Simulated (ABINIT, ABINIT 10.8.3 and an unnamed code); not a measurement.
## Rb2SiF6 (Fm-3m): one GW calculation in two programs

Wanted: a cross-check of GW on Rb2SiF6 (Fm-3m) between programs and kinds of potentials.

Main program and level: ABINIT 10.8.3 and the unnamed code; LDA and many-body steps on it, plane waves.

This is a report of a sequence of runs, with most program output left out.

## (1) The structure

Symmetry: Fm-3m, No. 225, cubic system. The conventional cell has a = 8.353 Å, b = 8.353 Å, c = 8.353 Å, α = 90.00°, β = 90.00°, γ = 90.00°. Nearest to Rb lie 12 F at 2.98 Å. Nearest to Si lie 6 F at 1.70 Å. Nearest to F lie 1 Si at 1.70 Å and 4 Rb at 2.98 Å. Farther neighbours and most contacts between anions are not listed.

The cell and positions are those that the Materials Project relaxed with its own functionals (PBE, PBE+U or r2SCAN), kept fixed.

## (2) Empty states on the mesh, 2×2×2 mesh, 294 bands

This step: ABINIT 10.8.3; DFT, LDA, plane waves, norm-conserving pseudopotentials.

The sums over transitions need many empty states on a uniform mesh; this step solves for them.

Input file run.abi:

```
acell 3*1.0 Angstrom
rprim 
  -0.000000000000 4.176641685600 4.176641685600
  4.176641685600 -0.000000000000 4.176641685600
  4.176641685600 4.176641685600 -0.000000000000
ntypat 3
znucl 37 14 9
natom 9
typat 1 1 2 3 3 3 3 3 3
xred 
  0.750000000000 0.750000000000 0.750000000000
  0.250000000000 0.250000000000 0.250000000000
  0.000000000000 0.000000000000 0.000000000000
  0.796226170000 0.203773830000 0.796226170000
  0.203773830000 0.203773830000 0.796226170000
  0.796226170000 0.796226170000 0.203773830000
  0.203773830000 0.796226170000 0.203773830000
  0.203773830000 0.796226170000 0.796226170000
  0.796226170000 0.203773830000 0.203773830000
pp_dirpath "pseudos"
pseudos "Rb.upf, Si.upf, F.upf"
ecut 36
ngkpt 2 2 2
nshiftk 1
shiftk 0 0 0
kptopt 1
chksymbreak 0
iscf -2
irdden 1
istwfk *1
nband 294
nbdbuf 26
tolwfr 1e-09
nstep 60
prtvol 0
indata_prefix "in"
outdata_prefix "out"
tmpdata_prefix "tmp"
```

Run with:

```console
OMP_NUM_THREADS=1 mpirun -n 3 abinit run.abi > log
```

Numbers from this step:

| Item | Value |
| --- | --- |
| gap | 7.149 eV |
| k of the valence top | 0, 0, 0 |
| k of the conduction bottom | 0, 0, 0 |
| least direct gap | 7.149 eV |
| k points computed | 3 |
| lowest point of the top converged band, above the valence top | 77.9976 eV |

On this mesh the gap is 7.149 eV.

The density comes from a self-consistent run that is not shown.

## (3) Screening, 2×2×2 mesh, 128 bands, screening to 114.3 eV

The RPA dielectric matrix is built and inverted for each q.

This step: RPA screening on LDA, plane waves, norm-conserving pseudopotentials.

Changes to run.abi since step 2:

```diff
@@ -27,10 +27,11 @@
 chksymbreak 0
-iscf -2
-irdden 1
 istwfk *1
-nband 294
-nbdbuf 26
-tolwfr 1e-09
-nstep 60
-prtvol 0
+occopt 1
+irdwfk 1
+optdriver 3
+nband 128
+ecuteps 4.2
+inclvkb 2
+awtr 1
+symchi 1
 indata_prefix "in"
```

Run with:

```console
OMP_NUM_THREADS=1 mpirun -n 4 abinit run.abi > log
```

This step gave:

* ε∞ with local fields, on this mesh, along the program's q direction: 1.914
* the same without local fields: 2.113
* plasma frequency: 24.61 eV
* plane waves in the screening matrix: 411

Local fields lower ε∞ by 9 %. On a Γ-centred mesh this coarse the value itself is usually too large, while a short band sum pulls it down.

## (4) ABINIT, norm-conserving, Godby-Needs plasmon pole

The self-energy is evaluated for the states that the input lists, and the levels follow from it, in one-shot runs by the linearised quasiparticle equation.

This step: G0W0 on LDA, plane waves, norm-conserving pseudopotentials.

Changes to run.abi since step 3:

```diff
@@ -30,8 +30,15 @@
 irdwfk 1
-optdriver 3
+optdriver 4
 nband 128
+gwcalctyp 0
+ecutsigx 36
+symsigma 1
+nkptgw 1
+kptgw 
+  0.0000000000 0.0000000000 0.0000000000
+bdgw 
+  30 35
 ecuteps 4.2
-inclvkb 2
-awtr 1
-symchi 1
+irdscr 1
+ppmodel 1
 indata_prefix "in"
```

This step gave:

| Quantity | Value |
| --- | --- |
| G0W0 gap on the points computed | 11.41 eV |
| starting gap on the mesh | 7.149 eV |
| k of the valence top | 0, 0, 0 |
| k of the conduction bottom | 0, 0, 0 |
| Z at the valence top | 0.829 |
| Z at the conduction bottom | 0.906 |
| least direct G0W0 gap on the computed points | 11.41 eV |

The gap on the mesh goes from 7.15 eV to 11.41 eV, a correction of +4.26 eV.

## (5) Screening, 2×2×2 mesh, 128 bands, screening to 114.3 eV

This step: RPA screening on LDA, plane waves, norm-conserving pseudopotentials.

Changes to run.abi since step 4:

```diff
@@ -30,15 +30,14 @@
 irdwfk 1
-optdriver 4
+optdriver 3
 nband 128
-gwcalctyp 0
-ecutsigx 36
-symsigma 1
-nkptgw 1
-kptgw 
-  0.0000000000 0.0000000000 0.0000000000
-bdgw 
-  30 35
 ecuteps 4.2
-irdscr 1
-ppmodel 1
+inclvkb 2
+awtr 1
+symchi 1
+gwcalctyp 2
+nfreqre 16
+freqremax 40 eV
+nfreqim 8
+spmeth 1
+nomegasf 120
 indata_prefix "in"
```

Numbers from this step:

```
ε∞ with local fields, on this mesh, along the program's q direction : 1.914
the same without local fields                                       : 2.113
plasma frequency                                                    : 24.61 eV
plane waves in the screening matrix                                 : 411
```

## (6) ABINIT, norm-conserving, contour deformation

This step: G0W0 on LDA, plane waves, norm-conserving pseudopotentials.

Changes to run.abi since step 5:

```diff
@@ -30,14 +30,14 @@
 irdwfk 1
-optdriver 3
+optdriver 4
 nband 128
+gwcalctyp 2
+ecutsigx 36
+symsigma 1
+nkptgw 1
+kptgw 
+  0.0000000000 0.0000000000 0.0000000000
+bdgw 
+  30 35
 ecuteps 4.2
-inclvkb 2
-awtr 1
-symchi 1
-gwcalctyp 2
-nfreqre 16
-freqremax 40 eV
-nfreqim 8
-spmeth 1
-nomegasf 120
+irdscr 1
 indata_prefix "in"
```

This step gave:

```
G0W0 gap on the points computed              : 11.4 eV
starting gap on the mesh                     : 7.149 eV
k of the valence top                         : 0, 0, 0
k of the conduction bottom                   : 0, 0, 0
Z at the valence top                         : 0.82
Z at the conduction bottom                   : 0.903
least direct G0W0 gap on the computed points : 11.4 eV
```

Against G0W0 in ABINIT (2×2×2 mesh, 128 bands, screening to 114.3 eV, Godby-Needs plasmon pole), the gap moves by −0.011 eV.

## (7) the unnamed code, norm-conserving, Godby-Needs plasmon pole

This step: unnamed code; G0W0 on LDA, plane waves, norm-conserving pseudopotentials.

Now the one-shot GW correction: screening in the RPA, then the self-energy of the levels asked for.

Input file input.yaml:

```yaml
crystal:
  lattice:
    - [0.0, 4.1766416856, 4.1766416856]
    - [4.1766416856, 0.0, 4.1766416856]
    - [4.1766416856, 4.1766416856, 0.0]
  atoms:
    - { symbol: Rb, position: [0.75, 0.75, 0.75] }
    - { symbol: Rb, position: [0.25, 0.25, 0.25] }
    - { symbol: Si, position: [0.0, 0.0, 0.0] }
    - { symbol: F, position: [0.79622617, 0.20377383, 0.79622617] }
    - { symbol: F, position: [0.20377383, 0.20377383, 0.79622617] }
    - { symbol: F, position: [0.79622617, 0.79622617, 0.20377383] }
    - { symbol: F, position: [0.20377383, 0.79622617, 0.20377383] }
    - { symbol: F, position: [0.20377383, 0.79622617, 0.79622617] }
    - { symbol: F, position: [0.79622617, 0.20377383, 0.20377383] }
kpoints:
  mp_grid: { grid: [2, 2, 2] }
hamiltonian:
  xc: lda
  pseudopotentials: { kind: nc, accuracy: standard }
scf:
  occupations: { method: fixed }
gw:
  n_empty_bands: 96
  ecut_chi: 114.29
  qp_bands: [v2, c2]
  qp_kpoints: [[0.0, 0.0, 0.0]]
  screening: { model: godby_needs }
  pair_densities: pseudo
  plasmon_pole_fit_frequency: 24.6089
basis:
  ecutwfc: 979.61
```

Run with:

```console
dft run input.yaml --threads 4 --pin off --max-ram 7372MiB --backend cpu --events-out ev --progress --plain --runs-dir out
```

Elapsed: 7 s, on 4 threads; peak memory 0.85 GiB.

This step gave:

* G0W0 gap on the points computed: 11.60 eV
* starting gap on the mesh: 7.146 eV
* Z at the valence top: 0.8244
* Z at the conduction bottom: 0.9009
* k of the valence top: 0, 0, 0
* k of the conduction bottom: 0, 0, 0
* gap by the linearised equation: 11.65 eV

Against G0W0 in ABINIT (2×2×2 mesh, 128 bands, screening to 114.3 eV, Godby-Needs plasmon pole), the gap moves by +0.191 eV.

## (8) the unnamed code, PAW, contour deformation

This step: G0W0 on LDA, plane waves, PAW.

Changes to input.yaml since step 7:

```diff
@@ -19,3 +19,2 @@
   xc: lda
-  pseudopotentials: { kind: nc, accuracy: standard }
 scf:
@@ -27,6 +26,2 @@
   qp_kpoints: [[0.0, 0.0, 0.0]]
-  screening: { model: godby_needs }
-  pair_densities: pseudo
-  plasmon_pole_fit_frequency: 24.6089
-basis:
-  ecutwfc: 979.61
+  screening: { model: contour_deformation }
```

Run time: 4.2 s. Hardware: 4 threads; peak memory 0.52 GiB.

Numbers from this step:

* G0W0 gap on the points computed: 11.38 eV
* starting gap on the mesh: 7.126 eV
* Z at the valence top: 0.8129
* Z at the conduction bottom: 0.8975
* k of the valence top: 0, 0, 0
* k of the conduction bottom: 0, 0, 0
* gap by the linearised equation: 11.44 eV

Against G0W0 in ABINIT (2×2×2 mesh, 128 bands, screening to 114.3 eV, contour deformation), the gap moves by −0.020 eV.

## (9) the unnamed code, norm-conserving, contour deformation

This step: G0W0 on LDA, plane waves, norm-conserving pseudopotentials.

Changes to input.yaml since step 8:

```diff
@@ -19,2 +19,3 @@
   xc: lda
+  pseudopotentials: { kind: nc, accuracy: standard }
 scf:
@@ -27 +28,4 @@
   screening: { model: contour_deformation }
+  pair_densities: pseudo
+basis:
+  ecutwfc: 979.61
```

Elapsed: 5.9 s, on 4 threads; peak memory 0.85 GiB; 21 s of CPU time.

Numbers from this step:

* G0W0 gap on the points computed: 11.57 eV
* starting gap on the mesh: 7.146 eV
* k of the valence top: 0, 0, 0
* k of the conduction bottom: 0, 0, 0
* gap by the linearised equation: 11.63 eV

Against G0W0 in ABINIT (2×2×2 mesh, 128 bands, screening to 114.3 eV, contour deformation), the gap moves by +0.168 eV.

## (10) Side by side

Times are wall times on the hardware named with each run, good to a factor of about two.

```csv
run,mesh,bands,screening cutoff (eV),DFT gap (eV),gap on the mesh (eV),direct (eV),ε∞ used,time
"ABINIT, norm-conserving, Godby-Needs plasmon pole",2×2×2,128,114.3,7.149,11.411,11.411,1.91,-
"ABINIT, norm-conserving, contour deformation",2×2×2,128,114.3,7.149,11.400,11.400,1.91,-
"unnamed code, norm-conserving, Godby-Needs plasmon pole",2×2×2,128,114.29,7.146,11.602,-,1.92,7 s
"unnamed code, PAW, contour deformation",2×2×2,128,114.29,7.126,11.380,-,1.92,4.2 s
"unnamed code, norm-conserving, contour deformation",2×2×2,128,114.29,7.146,11.568,-,1.92,5.9 s
```

## (11) Results

| Quantity | Value |
| --- | --- |
| ABINIT, norm-conserving, Godby-Needs plasmon pole | 11.411 eV |
| ABINIT, norm-conserving, contour deformation | 11.400 eV |
| unnamed code, norm-conserving, Godby-Needs plasmon pole | 11.602 eV |
| unnamed code, PAW, contour deformation | 11.380 eV |
| unnamed code, norm-conserving, contour deformation | 11.568 eV |
| known limits | not at the basis limit; no spin-orbit coupling; coarse k mesh |

unnamed code, norm-conserving, Godby-Needs plasmon pole lies +0.191 eV from ABINIT, norm-conserving, Godby-Needs plasmon pole; the starts differ by −0.003 eV and the shifts by +0.194 eV. The unnamed code solves the quasiparticle equation for its root while ABINIT linearises it; linearised, the unnamed code gives 11.650 eV, +0.239 eV from ABINIT. The unnamed code, PAW, contour deformation lies −0.020 eV from ABINIT, norm-conserving, contour deformation; the starts differ by −0.023 eV and the shifts by +0.004 eV. The unnamed code solves the quasiparticle equation for its root while ABINIT linearises it; linearised, the unnamed code gives 11.437 eV, +0.037 eV from ABINIT. The unnamed code, norm-conserving, contour deformation lies +0.168 eV from ABINIT, norm-conserving, contour deformation; the starts differ by −0.003 eV and the shifts by +0.171 eV. The unnamed code solves the quasiparticle equation for its root while ABINIT linearises it; linearised, the unnamed code gives 11.634 eV, +0.234 eV from ABINIT. Rows with PAW differ in potentials and in the treatment of core-valence exchange; only pairs with norm-conserving files and the same frequency model test the programs themselves. The unnamed code builds its density on the GW mesh itself and its time holds the whole chain; ABINIT read a density from a denser mesh. Bands and cutoff are finite, so the gap is not at the basis limit. The miss can reach some tenths of an eV and take either sign; the mesh is an error of its own. In the G0W0 runs levels were corrected at 1 k point alone, so a gap called «on the mesh» is the least over those, and an edge elsewhere would be missed. The 2×2×2 mesh is coarse for this cell (its supercell is 12 Å along the shortest edge). The RPA ε∞ on it, from the LDA start, is 1.92; such meshes misread the long-range screening, most where the gap is narrow. The many-body steps are scalar-relativistic: spin-orbit coupling is not in them.

[Paths, hosts, dates, memory and timing lines, banners, echoed tables and standing remarks are left out of the program output.]

[Logs are printed without paths, hosts, clocks, repeated set-up lines and the standing remarks that a program may print on its own settings, such as how far it seeks lower states.]

[Runs of the session that timed out or met a known fault of the program may be left out.]

[Hosts, paths, dates, database ids (printed as entryN), source tags and the programs' standing remarks are cut or masked in the printed files.]

[G0W0 gaps are taken among the corrected bands and points alone; a level outside them can change the order at an edge.]

[Where the unnamed code stands beside ABINIT at settings called matched, ABINIT's density can come from a denser mesh and the files from another edition; pairs whose starting gaps differed by over 0.03 eV were left out, so agreement reads better than it is.]
